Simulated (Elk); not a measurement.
**AgCl (Chlorargyrite): what the settings do to the optical spectrum**

Settings are changed, step by step, from a base run on AgCl (Chlorargyrite). The cell comes from an older database entry, whose edges can differ from later determinations, mostly by under a per cent.

Method: DFT, LDA, all-electron APW+lo, Dirac cores, scalar-relativistic bands, independent-particle optical response without local fields, in Elk 11.2.3 (patched build).

Most raw output is cut from this account.

The database entry behind the starting cell differs from later determinations by our own check (an axis about 1.4 % short against later determinations), so it need not match the best structure at ambient conditions.

### Step 1. Starting point

The structure is cubic, space group Fm-3m (No. 225). Conventional cell: a = 5.470 Å, b = 5.470 Å, c = 5.470 Å, α = 90.00°, β = 90.00°, γ = 90.00°. Nearest to Ag lie 6 Cl at 2.73 Å. Nearest to Cl lie 6 Ag at 2.73 Å. Farther neighbours and most contacts between anions are not listed.

### Step 2. Ground state

First the ground state: is it a metal or has it a gap?

This step: DFT, LDA, all-electron APW+lo, Dirac cores, scalar-relativistic bands, ground state (Elk 11.2.3 (patched build)).

Contents of elk.in:

```
tasks
  0
  120

xctype
  3

nempty
  12

lorbcnd
  .true.

rgkmax
  7.0

swidth
  0.0018375

maxscl
  100

epsengy
  1e-05

sppath
  './'

avec
  0.000000000000 5.168400950851 5.168400950851
  5.168400950851 0.000000000000 5.168400950851
  5.168400950851 5.168400950851 0.000000000000

atoms
  2
  'Ag.in'
  1
  0.000000000000 0.000000000000 0.000000000000   0.000 0.000 0.000
  'Cl.in'
  1
  0.500000000000 0.500000000000 0.500000000000   0.000 0.000 0.000

ngridk
  10 10 10
```

Command:

```bash
OMP_NUM_THREADS=4 elk
```

Run time: 6.6 s. Hardware: 4 threads of Arm Neoverse V1, shared host; peak memory 0.08 GiB.

Numbers from this step:

| Property | Result |
| --- | --- |
| total energy | -5773 Ha |
| Fermi energy | 3.361 eV |
| DOS at the Fermi level | 0.001048 states/eV/cell |
| gap on the k-mesh | 0.6034 eV |
| direct gap on the mesh | 3.006 eV |

There is a gap, 0.60 eV on this mesh (points off the mesh can give less), so no carriers' term is needed.

### Step 3. Independent particles

With the density converged, the vertical transitions are summed over the zone.

This step: DFT, LDA, all-electron APW+lo, Dirac cores, scalar-relativistic bands, independent-particle optical response without local fields (Elk 11.2.3 (patched build)).

elk.in, as its differences from that of step 2:

```diff
@@ -1,4 +1,6 @@
 tasks
-  0
-  120
+  121
+
+optcomp
+  1 1
 
@@ -17,9 +19,7 @@
 swidth
-  0.0018375
+  0.0055124
 
-maxscl
-  100
-
-epsengy
-  1e-05
+wplot
+  400 100 0
+  0.0 0.58799
```

Command:

```bash
OMP_NUM_THREADS=4 elk
```

Wall time 1.4 s (4 threads); peak memory 0.03 GiB; 5.4 s of CPU time.

Numbers from this step:

```
electronic dielectric constant ε∞, mean over x, y and z (by symmetry where fewer were run) : 5.683
main peak of Im epsilon, first axis                                                        : 4.625 eV
```

Values under the direct gap are tails of Lorentzian lines. The Im ε, E ∥ x by photon energy; read off at these points:

| photon energy (eV) | Im ε, E ∥ x |
| --- | --- |
| 0.00 | 0 |
| 0.50 | 0.0251 |
| 1.00 | 0.0547 |
| 1.50 | 0.0972 |
| 2.00 | 0.174 |
| 2.50 | 0.393 |
| 3.00 | 2.51 |
| 3.50 | 3.89 |
| 4.00 | 5.19 |
| 4.50 | 7.74 |
| 4.64 | 8.47 |
| 5.00 | 7.06 |
| 5.50 | 4.24 |
| 6.00 | 4.65 |
| 6.50 | 3.82 |
| 7.00 | 3.40 |
| 7.50 | 3.12 |
| 8.00 | 5.07 |
| 8.16 | 5.65 |
| 8.50 | 5.13 |
| 9.00 | 4.41 |
| 9.50 | 3.52 |
| 10.00 | 4.43 |
| 10.08 | 4.50 |
| 10.50 | 3.48 |
| 11.00 | 2.43 |
| 11.50 | 2.75 |
| 12.00 | 2.88 |
| 12.50 | 2.12 |
| 13.00 | 1.79 |
| 13.50 | 1.4 |
| 14.00 | 1.03 |
| 14.50 | 1.18 |
| 15.00 | 0.934 |
| 15.50 | 1.22 |

The most distinct maxima of the Im ε, E ∥ x lie at 4.64, 8.16 and 10.08 eV, the highest at 4.64 eV. 

### Step 4. RPA with local fields

Local fields let the induced charge screen the field inside the cell, which as a rule lowers ε, most along directions where the density is uneven.

This step: DFT, LDA, all-electron APW+lo, Dirac cores, scalar-relativistic bands, RPA, optical limit (Elk 11.2.3 (patched build)).

elk.in, as its differences from that of step 3:

```diff
@@ -1,3 +1,9 @@
 tasks
-  121
+  320
+
+fxctype
+  1
+
+gmaxrf
+  2.0
```

Command:

```bash
OMP_NUM_THREADS=4 elk
```

Wall time 1.8 min (4 threads); peak memory 0.05 GiB; 7 min of CPU time.

This step gave:

```
electronic dielectric constant ε∞, mean over x, y and z (by symmetry where fewer were run) : 5.379
main peak of Im epsilon, first axis                                                        : 4.627 eV
```

The runs together. Table of Im ε by photon energy; read off at these points:

| photon energy (eV) | base run | RPA with local fields |
| --- | --- | --- |
| 0.00 | 0 | - |
| 0.50 | 0.0251 | 0.0246 |
| 1.00 | 0.0547 | 0.0538 |
| 1.50 | 0.0972 | 0.0961 |
| 2.00 | 0.174 | 0.173 |
| 2.50 | 0.393 | 0.396 |
| 3.00 | 2.51 | 2.58 |
| 3.50 | 3.89 | 4.04 |
| 4.00 | 5.19 | 5.35 |
| 4.50 | 7.74 | 7.59 |
| 4.64 | 8.47 | 8.23 |
| 5.00 | 7.06 | 6.83 |
| 5.50 | 4.24 | 4.11 |
| 6.00 | 4.65 | 4.29 |
| 6.50 | 3.82 | 3.48 |
| 7.00 | 3.40 | 3.03 |
| 7.50 | 3.12 | 2.64 |
| 8.00 | 5.07 | 4.19 |
| 8.16 | 5.65 | 4.68 |
| 8.50 | 5.13 | 4.20 |
| 9.00 | 4.41 | 3.68 |
| 9.50 | 3.52 | 2.86 |
| 10.00 | 4.43 | 3.27 |
| 10.08 | 4.50 | 3.44 |
| 10.50 | 3.48 | 3.03 |
| 11.00 | 2.43 | 1.97 |
| 11.50 | 2.75 | 1.95 |
| 12.00 | 2.88 | 2.09 |
| 12.50 | 2.12 | 2.00 |
| 13.00 | 1.79 | 1.86 |
| 13.50 | 1.4 | 1.59 |
| 14.00 | 1.03 | 1.15 |
| 14.50 | 1.18 | 1.18 |
| 15.00 | 0.934 | 0.859 |
| 15.50 | 1.22 | 1.09 |

ε∞ goes from 5.68 to 5.38 and the main peak stays at 4.63 eV, at 15 times the base run's time with the bands' step included (this step alone took 1.8 min, against 1.4 s).

### Step 5. Bootstrap kernel

The bootstrap kernel takes its long-range strength from the dielectric function itself, with no typed parameter.

This step: DFT, LDA, all-electron APW+lo, Dirac cores, scalar-relativistic bands, linear-response TDDFT with the bootstrap kernel, optical limit (Elk 11.2.3 (patched build)).

elk.in, as its differences from that of step 4:

```diff
@@ -4,3 +4,3 @@
 fxctype
-  1
+  210
```

Command:

```bash
OMP_NUM_THREADS=4 elk
```

Wall time 1.8 min (4 threads); peak memory 0.05 GiB; 7 min of CPU time.

Numbers from this step:

| Property | Result |
| --- | --- |
| electronic dielectric constant ε∞, mean over x, y and z (by symmetry where fewer were run) | 6.117 |
| main peak of Im epsilon, first axis | 4.344 eV |

The runs together. The Im ε by photon energy; read off at these points:

| photon energy (eV) | RPA with local fields | bootstrap kernel |
| --- | --- | --- |
| 0.50 | 0.0246 | 0.0339 |
| 1.00 | 0.0538 | 0.0748 |
| 1.50 | 0.0961 | 0.136 |
| 2.00 | 0.173 | 0.255 |
| 2.50 | 0.396 | 0.626 |
| 3.00 | 2.58 | 4.45 |
| 3.50 | 4.04 | 6.38 |
| 4.00 | 5.35 | 7.67 |
| 4.36 | 7.26 | 9.99 |
| 4.50 | 7.59 | 9.49 |
| 4.64 | 8.23 | 9.10 |
| 5.00 | 6.83 | 6.94 |
| 5.50 | 4.11 | 4.15 |
| 6.00 | 4.29 | 4.34 |
| 6.50 | 3.48 | 3.54 |
| 7.00 | 3.03 | 3.11 |
| 7.50 | 2.64 | 2.87 |
| 8.00 | 4.19 | 4.47 |
| 8.12 | 4.62 | 4.80 |
| 8.16 | 4.68 | 4.77 |
| 8.50 | 4.20 | 4.13 |
| 9.00 | 3.68 | 3.50 |
| 9.50 | 2.86 | 2.75 |
| 10.00 | 3.27 | 3.26 |
| 10.12 | 3.45 | 3.35 |
| 10.50 | 3.03 | 2.76 |
| 11.00 | 1.97 | 1.84 |
| 11.50 | 1.95 | 1.89 |
| 12.00 | 2.09 | 2.04 |
| 12.50 | 2.00 | 1.89 |
| 13.00 | 1.86 | 1.74 |
| 13.50 | 1.59 | 1.48 |
| 14.00 | 1.15 | 1.08 |
| 14.50 | 1.18 | 1.11 |
| 15.00 | 0.859 | 0.820 |
| 15.50 | 1.09 | 1.06 |

Against “RPA with local fields”: ε∞ goes from 5.38 to 6.12 and the main peak goes from 4.63 to 4.34 eV, at about the same cost with the bands' step included (this step alone took 1.8 min, against 1.8 min).

### Step 6. Ground state with PBE

The potential changes, so the ground state is converged anew from the last density.

This step: DFT, PBE, all-electron APW+lo, Dirac cores, scalar-relativistic bands, ground state (Elk 11.2.3 (patched build)).

elk.in, as its differences from that of step 5:

```diff
@@ -1,15 +1,7 @@
 tasks
-  320
-
-fxctype
-  210
-
-gmaxrf
-  2.0
-
-optcomp
-  1 1
+  1
+  120
 
 xctype
-  3
+  20
 
@@ -25,7 +17,9 @@
 swidth
-  0.0055124
+  0.0018375
 
-wplot
-  400 100 0
-  0.0 0.58799
+maxscl
+  100
+
+epsengy
+  1e-05
```

Command:

```bash
OMP_NUM_THREADS=4 elk
```

Wall time 9.2 s (4 threads); peak memory 0.08 GiB; 27 s of CPU time.

Read-outs, printed or worked out from the files:

* total energy: -5779 Ha
* Fermi energy: 3.770 eV
* DOS at the Fermi level: 6.59e-5 states/eV/cell
* gap on the k-mesh: 0.8833 eV
* direct gap on the mesh: 3.241 eV

With PBE the gap on the mesh is 0.88 eV, against 0.60 eV in the first ground state.

### Step 7. Functional PBE

Another local or semilocal functional on the same cell shows how much of the result is the choice of functional.

This step: DFT, PBE, all-electron APW+lo, Dirac cores, scalar-relativistic bands, independent-particle optical response without local fields (Elk 11.2.3 (patched build)).

elk.in, as its differences from that of step 6:

```diff
@@ -1,4 +1,6 @@
 tasks
-  1
-  120
+  121
+
+optcomp
+  1 1
 
@@ -17,9 +19,7 @@
 swidth
-  0.0018375
+  0.0055124
 
-maxscl
-  100
-
-epsengy
-  1e-05
+wplot
+  400 100 0
+  0.0 0.58799
```

Command:

```bash
OMP_NUM_THREADS=4 elk
```

It took 1.5 s on 4 threads; peak memory 0.03 GiB; 5.8 s of CPU time.

Numbers from this step:

* electronic dielectric constant ε∞, mean over x, y and z (by symmetry where fewer were run): 5.243
* main peak of Im epsilon, first axis: 4.809 eV

The runs together. The Im ε by photon energy; read off at these points:

| photon energy (eV) | base run | functional PBE |
| --- | --- | --- |
| 0.00 | 0 | 0 |
| 0.50 | 0.0251 | 0.0195 |
| 1.00 | 0.0547 | 0.0421 |
| 1.50 | 0.0972 | 0.0727 |
| 2.00 | 0.174 | 0.122 |
| 2.50 | 0.393 | 0.232 |
| 3.00 | 2.51 | 0.764 |
| 3.50 | 3.89 | 2.22 |
| 4.00 | 5.19 | 3.49 |
| 4.50 | 7.74 | 6.23 |
| 4.64 | 8.47 | 6.94 |
| 4.80 | 7.09 | 7.71 |
| 5.00 | 7.06 | 6.38 |
| 5.50 | 4.24 | 4.37 |
| 6.00 | 4.65 | 4.05 |
| 6.50 | 3.82 | 3.82 |
| 7.00 | 3.40 | 3.29 |
| 7.50 | 3.12 | 3.11 |
| 8.00 | 5.07 | 4.66 |
| 8.16 | 5.65 | 4.90 |
| 8.36 | 5.03 | 5.43 |
| 8.50 | 5.13 | 5.02 |
| 9.00 | 4.41 | 4.48 |
| 9.50 | 3.52 | 3.80 |
| 10.00 | 4.43 | 3.83 |
| 10.08 | 4.50 | 4.09 |
| 10.50 | 3.48 | 4.09 |
| 11.00 | 2.43 | 2.66 |
| 11.50 | 2.75 | 2.42 |
| 12.00 | 2.88 | 2.71 |
| 12.50 | 2.12 | 2.41 |
| 13.00 | 1.79 | 1.93 |
| 13.50 | 1.4 | 1.55 |
| 14.00 | 1.03 | 1.01 |
| 14.50 | 1.18 | 1.15 |
| 15.00 | 0.934 | 0.928 |
| 15.50 | 1.22 | 1.19 |

ε∞ goes from 5.68 to 5.24 and the main peak goes from 4.63 to 4.81 eV, at 1.3 times the base run's time with the bands' step included (this step alone took 1.5 s, against 1.4 s).

### Step 8. Ground state with TB-mBJ

This step: DFT, mBJ, all-electron APW+lo, Dirac cores, scalar-relativistic bands, ground state (Elk 11.2.3 (patched build)).

elk.in, as its differences from that of step 7:

```diff
@@ -1,9 +1,10 @@
 tasks
-  121
-
-optcomp
-  1 1
+  1
+  120
 
 xctype
-  20
+  100 208 12
+
+metagga
+  .true.
 
@@ -19,7 +20,9 @@
 swidth
-  0.0055124
+  0.0018375
 
-wplot
-  400 100 0
-  0.0 0.58799
+maxscl
+  100
+
+epsengy
+  1e-05
```

Command:

```bash
OMP_NUM_THREADS=4 elk
```

The job ended after 41 s (4 threads; peak memory 0.16 GiB; 2.2 min of CPU time).

This step gave:

* Fermi energy: 5.175 eV
* DOS at the Fermi level: 2.00e-9 states/eV/cell
* gap on the k-mesh: 3.072 eV
* direct gap on the mesh: 5.000 eV

With TB-mBJ the gap on the mesh is 3.07 eV, against 0.60 eV in the first ground state.

### Step 9. Functional TB-mBJ

The TB-mBJ potential is a meta-GGA potential fitted to gaps; it has no energy functional, so it serves for bands and spectra only.

This step: DFT, mBJ, all-electron APW+lo, Dirac cores, scalar-relativistic bands, independent-particle optical response without local fields (Elk 11.2.3 (patched build)).

elk.in, as its differences from that of step 8:

```diff
@@ -1,4 +1,6 @@
 tasks
-  1
-  120
+  121
+
+optcomp
+  1 1
 
@@ -20,9 +22,7 @@
 swidth
-  0.0018375
+  0.0055124
 
-maxscl
-  100
-
-epsengy
-  1e-05
+wplot
+  400 100 0
+  0.0 0.58799
```

Command:

```bash
OMP_NUM_THREADS=4 elk
```

The job ended after 1.6 s (4 threads; peak memory 0.05 GiB; 6.3 s of CPU time).

This step gave:

| Quantity | Value |
| --- | --- |
| electronic dielectric constant ε∞, mean over x, y and z (by symmetry where fewer were run) | 3.382 |
| main peak of Im epsilon, first axis | 10.16 eV |

TB-mBJ gaps from this build of Elk lie 0.1 to 0.25 eV off published all-electron values in test cases.

The runs together. Im ε against photon energy; read off at these points:

| photon energy (eV) | base run | functional TB-mBJ |
| --- | --- | --- |
| 0.00 | 0 | 0 |
| 0.50 | 0.0251 | 0.00454 |
| 1.00 | 0.0547 | 0.00935 |
| 1.50 | 0.0972 | 0.0147 |
| 2.00 | 0.174 | 0.0211 |
| 2.50 | 0.393 | 0.0292 |
| 3.00 | 2.51 | 0.0402 |
| 3.50 | 3.89 | 0.0568 |
| 4.00 | 5.19 | 0.0859 |
| 4.50 | 7.74 | 0.157 |
| 4.64 | 8.47 | 0.203 |
| 5.00 | 7.06 | 0.680 |
| 5.50 | 4.24 | 1.24 |
| 6.00 | 4.65 | 2.25 |
| 6.50 | 3.82 | 3.87 |
| 7.00 | 3.40 | 2.99 |
| 7.50 | 3.12 | 2.34 |
| 8.00 | 5.07 | 2.93 |
| 8.16 | 5.65 | 2.73 |
| 8.50 | 5.13 | 2.45 |
| 9.00 | 4.41 | 2.77 |
| 9.50 | 3.52 | 4.09 |
| 10.00 | 4.43 | 4.62 |
| 10.08 | 4.50 | 4.62 |
| 10.16 | 4.40 | 4.67 |
| 10.50 | 3.48 | 4.44 |
| 11.00 | 2.43 | 4.05 |
| 11.50 | 2.75 | 2.78 |
| 12.00 | 2.88 | 2.56 |
| 12.50 | 2.12 | 2.97 |
| 13.00 | 1.79 | 2.86 |
| 13.50 | 1.4 | 2.85 |
| 14.00 | 1.03 | 2.34 |
| 14.50 | 1.18 | 1.85 |
| 15.00 | 0.934 | 1.58 |
| 15.50 | 1.22 | 1.23 |

ε∞ goes from 5.68 to 3.38 and the main peak, at 4.63 eV before, now lies at 10.2 eV, at 5.4 times the base run's time with the bands' step included (this step alone took 1.6 s, against 1.4 s).

### Step 10. RPA with local fields, TB-mBJ

The induced potential is part of this response.

This step: DFT, mBJ, all-electron APW+lo, Dirac cores, scalar-relativistic bands, RPA, optical limit (Elk 11.2.3 (patched build)).

elk.in, as its differences from that of step 9:

```diff
@@ -1,3 +1,9 @@
 tasks
-  121
+  320
+
+fxctype
+  1
+
+gmaxrf
+  2.0
```

Command:

```bash
OMP_NUM_THREADS=4 elk
```

The job ended after 3.1 min (4 threads; peak memory 0.1 GiB; 12 min of CPU time).

Numbers from this step:

- electronic dielectric constant ε∞, mean over x, y and z (by symmetry where fewer were run): 3.103
- main peak of Im epsilon, first axis: 6.480 eV

TB-mBJ gaps from this build of Elk lie 0.1 to 0.25 eV off published all-electron values in test cases.

The runs together. The Im ε by photon energy; read off at these points:

| photon energy (eV) | functional TB-mBJ | RPA with local fields, TB-mBJ |
| --- | --- | --- |
| 0.00 | 0 | - |
| 0.50 | 0.00454 | 0.00411 |
| 1.00 | 0.00935 | 0.00848 |
| 1.50 | 0.0147 | 0.0134 |
| 2.00 | 0.0211 | 0.0193 |
| 2.50 | 0.0292 | 0.0268 |
| 3.00 | 0.0402 | 0.0372 |
| 3.50 | 0.0568 | 0.0531 |
| 4.00 | 0.0859 | 0.0817 |
| 4.50 | 0.157 | 0.154 |
| 5.00 | 0.680 | 0.703 |
| 5.50 | 1.24 | 1.28 |
| 6.00 | 2.25 | 2.23 |
| 6.50 | 3.87 | 3.74 |
| 7.00 | 2.99 | 2.80 |
| 7.50 | 2.34 | 2.14 |
| 8.00 | 2.93 | 2.53 |
| 8.50 | 2.45 | 2.12 |
| 9.00 | 2.77 | 2.26 |
| 9.50 | 4.09 | 3.15 |
| 10.00 | 4.62 | 3.49 |
| 10.16 | 4.67 | 3.54 |
| 10.44 | 4.54 | 3.58 |
| 10.50 | 4.44 | 3.54 |
| 11.00 | 4.05 | 3.16 |
| 11.50 | 2.78 | 2.22 |
| 12.00 | 2.56 | 1.79 |
| 12.40 | 3.05 | 1.81 |
| 12.50 | 2.97 | 1.79 |
| 13.00 | 2.86 | 1.86 |
| 13.50 | 2.85 | 1.83 |
| 14.00 | 2.34 | 2.15 |
| 14.50 | 1.85 | 1.77 |
| 15.00 | 1.58 | 1.56 |
| 15.50 | 1.23 | 1.46 |

Against “functional TB-mBJ”: ε∞ goes from 3.38 to 3.10 and the main peak, at 10.2 eV before, now lies at 6.48 eV (another peak of like height takes the lead), at 5.3 times that run's time with the bands' step included (this step alone took 3.1 min, against 1.6 s).

### Step 11. Bootstrap kernel, TB-mBJ

This step: DFT, mBJ, all-electron APW+lo, Dirac cores, scalar-relativistic bands, linear-response TDDFT with the bootstrap kernel, optical limit (Elk 11.2.3 (patched build)).

elk.in, as its differences from that of step 10:

```diff
@@ -4,3 +4,3 @@
 fxctype
-  1
+  210
```

Command:

```bash
OMP_NUM_THREADS=4 elk
```

Elapsed: 3.1 min, on 4 threads; peak memory 0.1 GiB.

This step gave:

- electronic dielectric constant ε∞, mean over x, y and z (by symmetry where fewer were run): 3.678
- main peak of Im epsilon, first axis: 6.148 eV

TB-mBJ gaps from this build of Elk lie 0.1 to 0.25 eV off published all-electron values in test cases.

[end of part 1 of 2]

[Machine, clock and banner lines and Python warnings are left out of the logs.]

[Logs are printed without paths, hosts, clocks, repeated set-up lines and the standing remarks that a program may print on its own settings, such as how far it seeks lower states.]

[Hosts, paths, dates, database ids (printed as entryN), source tags and the programs' standing remarks are cut or masked in the printed files.]
